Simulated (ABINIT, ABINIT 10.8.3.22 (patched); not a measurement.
# A GW run on NaF (Villiaumite) in ABINIT, with inputs changed

A base run on NaF (Villiaumite), then changed inputs.

Method: PBE and many-body steps on it, plane waves, in ABINIT 10.8.3.22 (patched build).

## Step 1: The starting structure

The structure is cubic, space group Fm-3m (No. 225). The conventional cell has a = 4.640 Å, b = 4.640 Å, c = 4.640 Å, α = 90.00°, β = 90.00°, γ = 90.00°. Na has 6 F at 2.32 Å nearest. Nearest to F lie 6 Na at 2.32 Å. Farther neighbours and most contacts between anions are not listed.

Coordinates:

```cif
data_structure
_symmetry_space_group_name_H-M 'P 1'
_symmetry_Int_Tables_number 1
_cell_length_a 3.2810
_cell_length_b 3.2810
_cell_length_c 3.2810
_cell_angle_alpha 60.000
_cell_angle_beta 60.000
_cell_angle_gamma 60.000
_cell_volume 24.97
loop_
_atom_site_label
_atom_site_type_symbol
_atom_site_fract_x
_atom_site_fract_y
_atom_site_fract_z
_atom_site_occupancy
Na1 Na 0.00000 0.00000 0.00000 1
F2 F 0.50000 0.50000 0.50000 1
```

The cell and positions come from the Crystallography Open Database and are kept as given unless a step says otherwise.

## Step 2: Screening, 4×4×4 mesh, 23 bands, screening to 108.8 eV

This step: ABINIT 10.8.3.22 (patched build); RPA screening on PBE, plane waves, norm-conserving pseudopotentials.

The RPA dielectric matrix is built and inverted for each q.

run.abi reads:

```
acell 3*1.0 Angstrom
rprim 
  -0.000000000000 2.320000000000 2.320000000000
  2.320000000000 -0.000000000000 2.320000000000
  2.320000000000 2.320000000000 -0.000000000000
ntypat 2
znucl 11 9
natom 2
typat 1 2
xred 
  0.000000000000 0.000000000000 0.000000000000
  0.500000000000 0.500000000000 0.500000000000
pp_dirpath "pseudos"
pseudos "Na.upf, F.upf"
ecut 38
ngkpt 4 4 4
nshiftk 1
shiftk 0 0 0
kptopt 1
chksymbreak 0
istwfk *1
occopt 1
irdwfk 1
optdriver 3
nband 23
ecuteps 4
inclvkb 2
awtr 1
symchi 1
indata_prefix "in"
outdata_prefix "out"
tmpdata_prefix "tmp"
```

Run with:

```sh
$ abinit run.abi > log
```

Output:

```text
.Version 10.8.3.22 of ABINIT. v10.8.2 released Aug 2026.

 Symmetries : space group Fm -3 m (#225); Bravais cF (face-center cubic)
[... echo of the input left out ...]
== DATASET  1 ==================================================================
-   mpi_nproc: 1, omp_nthreads: -1 (-1 if OMP is not activated)

--- !DatasetInfo
iteration_state: {dtset: 1, }
dimensions: {natom: 2, nkpt: 8, mband: 23, nsppol: 1, nspinor: 1, nspden: 1, mpw: 1917, }
cutoff_energies: {ecut:  38.0, pawecutdg:  -1.0, }
electrons: {nelect:   1.60000000E+01, charge:   0.00000000E+00, occopt:   1.00000000E+00, tsmear:   1.00000000E-02, }

 SCREENING: Calculation of the susceptibility and dielectric matrices

 Based on a program developped by R.W. Godby, V. Olevano, G. Onida, and L. Reining.
 Incorporated in ABINIT by V. Olevano, G.-M. Rignanese, and M. Torrent.
.Using double precision arithmetic ; gwpc =  8

[... cell and pseudopotentials left out ...]
--------------------------------------------------------------------------------

 ==== K-mesh for the wavefunctions ====
 Number of points in the irreducible wedge :     8
[... list of points left out ...]
 Together with 48 symmetry operations and time-reversal symmetry
 yields    64 points in the full Brillouin Zone.

 ==== Q-mesh for the screening function ====
 Number of points in the irreducible wedge :     8
[... list of points left out ...]
 Together with 48 symmetry operations and time-reversal symmetry
 yields    64 points in the full Brillouin Zone.

 setmesh: FFT mesh size selected  =    24x   24x   24
          total number of points  =        13824

 vcoul_init : cutoff-mode = AUXILIARY_FUNCTION
 q-points for optical limit:   1
     1)      0.000010    0.000020    0.000030

- screening: taking advantage of time-reversal symmetry
- Maximum band index for partially occupied states nbvw = 8
- Remaining bands to be divided among processors   nbcw = 15
- Number of bands treated by each node ~15

 Number of electrons calculated from density =   16.0000; Expected =   16.0000
 average of density, n =  0.094936
 r_s =    1.3599
 omega_plasma =   29.7215 [eV]

 calculating chi0 at frequencies [eV] :
  1    0.000000E+00    0.000000E+00
  2    0.000000E+00    2.972147E+01

--------------------------------------------------------------------------------
  q-point number  1        q = ( 0.000000, 0.000000, 0.000000) [r.l.u.]
--------------------------------------------------------------------------------
[... chi0 elements left out ...]
 For q-point:  0.000010 0.000020 0.000030
  dielectric constant =   1.7742
  dielectric constant without local fields =   1.8388

  Average fulfillment of the sum rule on Im[epsilon] for q-point    1 :     17.98  [%]
[... wings left out ...]
  q-point number  2        q = ( 0.250000, 0.000000, 0.000000) [r.l.u.]
--------------------------------------------------------------------------------
[... chi0 elements left out ...]
  Average fulfillment of the sum rule on Im[epsilon] for q-point    2 :     34.15  [%]

 [... 6 further q-points ...]
```

Elapsed: 4.2 s, on 1 MPI rank of Arm Neoverse V2, shared host; peak memory 0.12 GiB.

This step gave:

```
ε∞ with local fields, on this mesh, along the program's q direction : 1.774
the same without local fields                                       : 1.839
plasma frequency                                                    : 29.72 eV
plane waves in the screening matrix                                 : 59
```

Local fields lower ε∞ by 4 %. On a Γ-centred mesh this coarse the value itself is usually too large, while a short band sum pulls it down.

## Step 3: Base

The self-energy is evaluated for the states that the input lists, and the levels follow from it, in one-shot runs by the linearised quasiparticle equation.

This step: G0W0 on PBE, plane waves, norm-conserving pseudopotentials.

run.abi, as its differences from that of step 2:

```diff
@@ -23,8 +23,15 @@
 irdwfk 1
-optdriver 3
+optdriver 4
 nband 23
+gwcalctyp 0
+ecutsigx 38
+symsigma 1
+nkptgw 1
+kptgw 
+  0.0000000000 0.0000000000 0.0000000000
+bdgw 
+  6 12
 ecuteps 4
-inclvkb 2
-awtr 1
-symchi 1
+irdscr 1
+ppmodel 1
 indata_prefix "in"
```

Run with:

```sh
$ abinit run.abi > log
```

Output:

```text
.Version 10.8.3.22 of ABINIT. v10.8.2 released Aug 2026.

 Symmetries : space group Fm -3 m (#225); Bravais cF (face-center cubic)
[... echo of the input left out ...]
== DATASET  1 ==================================================================
-   mpi_nproc: 1, omp_nthreads: -1 (-1 if OMP is not activated)

--- !DatasetInfo
iteration_state: {dtset: 1, }
dimensions: {natom: 2, nkpt: 8, mband: 23, nsppol: 1, nspinor: 1, nspden: 1, mpw: 1917, }
cutoff_energies: {ecut:  38.0, pawecutdg:  -1.0, }
electrons: {nelect:   1.60000000E+01, charge:   0.00000000E+00, occopt:   1.00000000E+00, tsmear:   1.00000000E-02, }

 SIGMA: Calculation of the GW corrections

 Based on a program developped by R.W. Godby, V. Olevano, G. Onida, and L. Reining.
 Incorporated in ABINIT by V. Olevano, G.-M. Rignanese, and M. Torrent.
.Using double precision arithmetic ; gwpc =  8

[... cell and pseudopotentials left out ...]
--------------------------------------------------------------------------------

 ==== K-mesh for the wavefunctions ====
 Number of points in the irreducible wedge :     8
[... list of points left out ...]
 Together with 48 symmetry operations and time-reversal symmetry
 yields    64 points in the full Brillouin Zone.

 ==== Q-mesh for screening function ====
 Number of points in the irreducible wedge :     8
[... list of points left out ...]
 Together with 48 symmetry operations and time-reversal symmetry
 yields    64 points in the full Brillouin Zone.

 vcoul_init : cutoff-mode = AUXILIARY_FUNCTION
 q-points for optical limit:   1
     1)      0.000010    0.000020    0.000030
 setmesh: FFT mesh size selected  =    36x   36x   36
          total number of points  =        46656

 Number of electrons calculated from density =   16.0000; Expected =   16.0000
 average of density, n =  0.094936
 r_s =    1.3599
 omega_plasma =   29.7215 [eV]

 === KS Band Gaps ===
  >>>> For spin  1
   Minimum direct gap =   6.3188 [eV], located at k-point      :   0.0000  0.0000  0.0000
   Fundamental gap    =   6.3188 [eV], Top of valence bands at :   0.0000  0.0000  0.0000
                                       Bottom of conduction at :   0.0000  0.0000  0.0000
 SIGMA fundamental parameters:
 PLASMON POLE MODEL  1
 number of plane-waves for SigmaX                 1917
 number of plane-waves for SigmaC and W             59
 number of plane-waves for wavefunctions          1917
 number of bands                                    23
 number of independent spin polarizations            1
 number of spinorial components                      1
 number of k-points in IBZ                           8
 number of q-points in IBZ                           8
 number of symmetry operations                      48
 number of k-points in BZ                           64
 number of q-points in BZ                           64
 number of frequencies for dSigma/dE                 9
 frequency step for dSigma/dE [eV]                0.25
 number of omega for Sigma on real axis              0
 max omega for Sigma on real axis  [eV]           0.00
 zcut for avoiding poles [eV]                     0.10

 EPSILON^-1 parameters (SCR file):
 dimension of the eps^-1 matrix on file             59
 dimension of the eps^-1 matrix used                59
 number of plane-waves for wavefunctions          1917
 number of bands                                    23
 number of q-points in IBZ                           8
 number of frequencies                               2
 number of real frequencies                          1
 number of imag frequencies                          1

 matrix elements of self-energy operator (all in [eV])

 Perturbative Calculation

--- !SelfEnergy_ee
iteration_state: {dtset: 1, }
kpoint     : [   0.000,    0.000,    0.000, ]
spin       : 1
KS_gap     :    6.319
QP_gap     :   10.480
Delta_QP_KS:    4.161
data: !SigmaeeData |
     Band     E0 <VxcDFT>   SigX SigC(E0)      Z dSigC/dE  Sig(E)    E-E0       E
        6  -1.395 -22.484 -30.128   4.718   0.825  -0.213 -24.897  -2.413  -3.809
        7  -1.395 -22.484 -30.128   4.718   0.825  -0.213 -24.897  -2.413  -3.809
        8  -1.395 -22.484 -30.128   4.718   0.825  -0.213 -24.897  -2.413  -3.809
        9   4.924  -9.385  -5.217  -2.241   0.907  -0.103  -7.638   1.747   6.671
       10  17.666  -7.114  -2.134  -2.552   0.904  -0.106  -4.918   2.196  19.862
       11  17.666  -7.114  -2.134  -2.552   0.904  -0.106  -4.918   2.196  19.862
       12  17.666  -7.114  -2.134  -2.552   0.904  -0.106  -4.918   2.196  19.862

== END DATASET(S) ==============================================================
================================================================================

 -outvars: echo values of variables after computation  --------
           etotal      0.0000000000E+00
            nband          23
             nkpt           8
          spgroup         225
 [... the other variables as echoed above ...]

 Calculation completed.
```

Elapsed: 1.9 s, on 1 MPI rank; peak memory 0.14 GiB.

Numbers from this step:

| Property | Result |
| --- | --- |
| G0W0 gap on the points computed | 10.48 eV |
| starting gap on the mesh | 6.319 eV |
| k of the valence top | 0, 0, 0 |
| k of the conduction bottom | 0, 0, 0 |
| Z at the valence top | 0.825 |
| Z at the conduction bottom | 0.907 |
| least direct G0W0 gap on the computed points | 10.48 eV |

The gap on the mesh goes from 6.32 eV to 10.48 eV, a correction of +4.16 eV.

## Step 4: Smaller part of the screening matrix

run.abi, as its differences from that of step 3:

```diff
@@ -33,3 +33,3 @@
   6 12
-ecuteps 4
+ecuteps 1
 irdscr 1
```

Run with:

```sh
$ abinit run.abi > log
```

Output:

```text
.Version 10.8.3.22 of ABINIT. v10.8.2 released Aug 2026.

 Symmetries : space group Fm -3 m (#225); Bravais cF (face-center cubic)
[... echo of the input left out ...]
== DATASET  1 ==================================================================
-   mpi_nproc: 1, omp_nthreads: -1 (-1 if OMP is not activated)

--- !DatasetInfo
iteration_state: {dtset: 1, }
dimensions: {natom: 2, nkpt: 8, mband: 23, nsppol: 1, nspinor: 1, nspden: 1, mpw: 1917, }
cutoff_energies: {ecut:  38.0, pawecutdg:  -1.0, }
electrons: {nelect:   1.60000000E+01, charge:   0.00000000E+00, occopt:   1.00000000E+00, tsmear:   1.00000000E-02, }

 SIGMA: Calculation of the GW corrections

 Based on a program developped by R.W. Godby, V. Olevano, G. Onida, and L. Reining.
 Incorporated in ABINIT by V. Olevano, G.-M. Rignanese, and M. Torrent.
.Using double precision arithmetic ; gwpc =  8

[... cell and pseudopotentials left out ...]
--------------------------------------------------------------------------------

 ==== K-mesh for the wavefunctions ====
 Number of points in the irreducible wedge :     8
[... list of points left out ...]
 Together with 48 symmetry operations and time-reversal symmetry
 yields    64 points in the full Brillouin Zone.

 ==== Q-mesh for screening function ====
 Number of points in the irreducible wedge :     8
[... list of points left out ...]
 Together with 48 symmetry operations and time-reversal symmetry
 yields    64 points in the full Brillouin Zone.

 vcoul_init : cutoff-mode = AUXILIARY_FUNCTION
 q-points for optical limit:   1
     1)      0.000010    0.000020    0.000030
 setmesh: FFT mesh size selected  =    36x   36x   36
          total number of points  =        46656

 Number of electrons calculated from density =   16.0000; Expected =   16.0000
[...]
number of q-points in BZ                           64
 number of frequencies for dSigma/dE                 9
 frequency step for dSigma/dE [eV]                0.25
 number of omega for Sigma on real axis              0
 max omega for Sigma on real axis  [eV]           0.00
 zcut for avoiding poles [eV]                     0.10

 EPSILON^-1 parameters (SCR file):
 dimension of the eps^-1 matrix on file             59
 dimension of the eps^-1 matrix used                 9
 number of plane-waves for wavefunctions          1917
 number of bands                                    23
 number of q-points in IBZ                           8
 number of frequencies                               2
 number of real frequencies                          1
 number of imag frequencies                          1

 matrix elements of self-energy operator (all in [eV])

 Perturbative Calculation

--- !SelfEnergy_ee
iteration_state: {dtset: 1, }
kpoint     : [   0.000,    0.000,    0.000, ]
spin       : 1
KS_gap     :    6.319
QP_gap     :   12.384
Delta_QP_KS:    6.065
data: !SigmaeeData |
     Band     E0 <VxcDFT>   SigX SigC(E0)      Z dSigC/dE  Sig(E)    E-E0       E
        6  -1.395 -22.484 -30.128   2.785   0.891  -0.123 -26.812  -4.328  -5.724
        7  -1.395 -22.484 -30.128   2.785   0.891  -0.123 -26.812  -4.328  -5.724
        8  -1.395 -22.484 -30.128   2.785   0.891  -0.123 -26.812  -4.328  -5.724
        9   4.924  -9.385  -5.217  -2.269   0.915  -0.093  -7.648   1.737   6.661
       10  17.666  -7.114  -2.134  -2.476   0.908  -0.101  -4.839   2.275  19.941
       11  17.666  -7.114  -2.134  -2.476   0.908  -0.101  -4.839   2.275  19.941
       12  17.666  -7.114  -2.134  -2.476   0.908  -0.101  -4.839   2.275  19.941

== END DATASET(S) ==============================================================
================================================================================

 -outvars: echo values of variables after computation  --------
           etotal      0.0000000000E+00
            nband          23
             nkpt           8
          spgroup         225
 [... the other variables as echoed above ...]

 Calculation completed.
```

It took 1.7 s on 1 MPI rank; peak memory 0.14 GiB.

Numbers from this step:

```
G0W0 gap on the points computed              : 12.38 eV
starting gap on the mesh                     : 6.319 eV
k of the valence top                         : 0, 0, 0
k of the conduction bottom                   : 0, 0, 0
Z at the valence top                         : 0.891
Z at the conduction bottom                   : 0.915
least direct G0W0 gap on the computed points : 12.38 eV
```

## Step 5: Fewer bands in the self-energy

run.abi, as its differences from that of step 4:

```diff
@@ -24,3 +24,3 @@
 optdriver 4
-nband 23
+nband 18
 gwcalctyp 0
@@ -33,3 +33,3 @@
   6 12
-ecuteps 1
+ecuteps 4
 irdscr 1
```

Run with:

```sh
$ abinit run.abi > log
```

Output:

```text
.Version 10.8.3.22 of ABINIT. v10.8.2 released Aug 2026.

 Symmetries : space group Fm -3 m (#225); Bravais cF (face-center cubic)
[... echo of the input left out ...]
== DATASET  1 ==================================================================
-   mpi_nproc: 1, omp_nthreads: -1 (-1 if OMP is not activated)

--- !DatasetInfo
iteration_state: {dtset: 1, }
dimensions: {natom: 2, nkpt: 8, mband: 18, nsppol: 1, nspinor: 1, nspden: 1, mpw: 1917, }
cutoff_energies: {ecut:  38.0, pawecutdg:  -1.0, }
electrons: {nelect:   1.60000000E+01, charge:   0.00000000E+00, occopt:   1.00000000E+00, tsmear:   1.00000000E-02, }

 SIGMA: Calculation of the GW corrections

 Based on a program developped by R.W. Godby, V. Olevano, G. Onida, and L. Reining.
 Incorporated in ABINIT by V. Olevano, G.-M. Rignanese, and M. Torrent.
.Using double precision arithmetic ; gwpc =  8

[... cell and pseudopotentials left out ...]
--------------------------------------------------------------------------------

 ==== K-mesh for the wavefunctions ====
 Number of points in the irreducible wedge :     8
[... list of points left out ...]
 Together with 48 symmetry operations and time-reversal symmetry
 yields    64 points in the full Brillouin Zone.

 ==== Q-mesh for screening function ====
 Number of points in the irreducible wedge :     8
[... list of points left out ...]
 Together with 48 symmetry operations and time-reversal symmetry
 yields    64 points in the full Brillouin Zone.

 vcoul_init : cutoff-mode = AUXILIARY_FUNCTION
 q-points for optical limit:   1
     1)      0.000010    0.000020    0.000030
 setmesh: FFT mesh size selected  =    36x   36x   36
          total number of points  =        46656

 Number of electrons calculated from density =   16.0000; Expected =   16.0000
[...]
number of q-points in BZ                           64
 number of frequencies for dSigma/dE                 9
 frequency step for dSigma/dE [eV]                0.25
 number of omega for Sigma on real axis              0
 max omega for Sigma on real axis  [eV]           0.00
 zcut for avoiding poles [eV]                     0.10

 EPSILON^-1 parameters (SCR file):
 dimension of the eps^-1 matrix on file             59
 dimension of the eps^-1 matrix used                59
 number of plane-waves for wavefunctions          1917
 number of bands                                    23
 number of q-points in IBZ                           8
 number of frequencies                               2
 number of real frequencies                          1
 number of imag frequencies                          1

 matrix elements of self-energy operator (all in [eV])

 Perturbative Calculation

--- !SelfEnergy_ee
iteration_state: {dtset: 1, }
kpoint     : [   0.000,    0.000,    0.000, ]
spin       : 1
KS_gap     :    6.319
QP_gap     :   10.440
Delta_QP_KS:    4.121
data: !SigmaeeData |
     Band     E0 <VxcDFT>   SigX SigC(E0)      Z dSigC/dE  Sig(E)    E-E0       E
        6  -1.395 -22.484 -30.128   4.829   0.826  -0.211 -24.809  -2.325  -3.720
        7  -1.395 -22.484 -30.128   4.829   0.826  -0.211 -24.809  -2.325  -3.720
        8  -1.395 -22.484 -30.128   4.829   0.826  -0.211 -24.809  -2.325  -3.720
        9   4.924  -9.385  -5.217  -2.189   0.908  -0.102  -7.589   1.796   6.720
       10  17.666  -7.114  -2.134  -2.321   0.909  -0.101  -4.698   2.416  20.083
       11  17.666  -7.114  -2.134  -2.321   0.909  -0.101  -4.698   2.416  20.083
       12  17.666  -7.114  -2.134  -2.321   0.909  -0.101  -4.698   2.416  20.083

== END DATASET(S) ==============================================================
================================================================================

 -outvars: echo values of variables after computation  --------
           etotal      0.0000000000E+00
            nband          18
             nkpt           8
          spgroup         225
 [... the other variables as echoed above ...]

 Calculation completed.
```

Run time: 1.8 s. Hardware: 1 MPI rank; peak memory 0.14 GiB.

Numbers from this step:

```
G0W0 gap on the points computed              : 10.44 eV
starting gap on the mesh                     : 6.319 eV
k of the valence top                         : 0, 0, 0
k of the conduction bottom                   : 0, 0, 0
Z at the valence top                         : 0.826
Z at the conduction bottom                   : 0.908
least direct G0W0 gap on the computed points : 10.44 eV
```

[end of part 1 of 2]

[Paths, hosts, dates, memory and timing lines, banners, echoed tables and standing remarks are left out of the program output.]

[Logs are printed without paths, hosts, clocks, repeated set-up lines and the standing remarks that a program may print on its own settings, such as how far it seeks lower states.]

[Runs of the session that timed out or met a known fault of the program may be left out.]

[Hosts, paths, dates, database ids (printed as entryN), source tags and the programs' standing remarks are cut or masked in the printed files.]

[G0W0 gaps are taken among the corrected bands and points alone; a level outside them can change the order at an edge.]

[Where the unnamed code stands beside ABINIT at settings called matched, ABINIT's density can come from a denser mesh and the files from another edition; pairs whose starting gaps differed by over 0.03 eV were left out, so agreement reads better than it is.]
